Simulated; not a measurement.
# Calculated records

```xyz
4
Lattice="4.670 0.000 0.000 0.000 4.670 0.000 0.000 0.000 4.670" Properties=species:S:1:pos:R:3 pbc="T T T" subject="Effective band structure of GdSn3" method="DFT, LDA+U, plane-wave PAW, default files, scalar-relativistic" program="unnamed code" settings="cutoff 420 eV, 8×8×8 k-mesh, Fermi-Dirac occupations, smearing width 0.05 eV, collinear spin, photon energies (21.2, 40.8, 1253.6, 1486.7, 9251.7) eV, gaussian fwhm 0.2 eV, lorentzian fwhm at zero 0.2 eV, lorentzian slope 0.03 eV per eV, sample temperature 77 K, light linear, analyser angle 10 deg from the beam (unpolarised) or the polarisation (linear), emission gaussian fwhm 0.8 eV, DOS k mesh 10×10×10, DOS method tetrahedron, spectral half width 0.15 eV, supercell matrix ([-1, 1, 1], [1, -1, 1], [1, 1, -1]), primitive lattice ([0.0, 2.335, 2.335], [2.335, 0.0, 2.335], [2.335, 2.335, 0.0]) Å, paw, starting moments 7 0 0 0 μB" cost="1 run, 16 s in all on 4 threads of Arm Neoverse V2, shared host (the runs of this entry)" notes="The run is spin-polarised, with a total moment of 7.15 μB a cell (absolute 7.24). The program’s warnings: filled band counts differ across k points and moment headroom below auto. At 1486.7 eV the valence spectrum has its highest listed peak within 13 eV at 8.7 eV (Gd 4f), and the deeper Sn 4d line at 21.4 eV is higher still (without the spin–orbit splitting that a measurement shows). Band theory can’t give the multiplets or the screened and unscreened peaks that open f shells show in photoemission, so the f part is a rough guide. Spin–orbit coupling is left out, which matters for the heavy atoms here." least_gap_of_the_main_run_on_its_meshes_and_path="under 0.05 eV or none" weight_of_the_stored_levels_near_the_edges_6_ev_each_way_at_most_held_by_levels_of_under_half_a_state="56 %, in 10.3 levels a point" strongest_listed_peak_within_13_ev_of_the_zero_at_1486p7_ev="8.7 eV binding, mostly Gd 4f" strongest_listed_peak_within_13_ev_of_the_zero_at_21p2_ev="2.6 eV binding, mostly Gd 5d" gd_4f_centre_of_the_filled_part="-8.66 eV (7.0 states an atom)"
Gd    0.000    0.000    0.000
Sn    2.335    2.335    0.000
Sn    2.335    0.000    2.335
Sn    0.000    2.335    2.335
```

[Logs are printed without paths, hosts, clocks, repeated set-up lines and the standing remarks that a program may print on its own settings, such as how far it seeks lower states.]

[Hosts, paths, dates, database ids (printed as entryN), source tags and the programs' standing remarks are cut or masked in the printed files.]

[Maps of the electrostatic potential energy from the program leave out the sawtooth potential of an applied field or a dipole correction, so their vacuum need not be flat; work functions include it.]
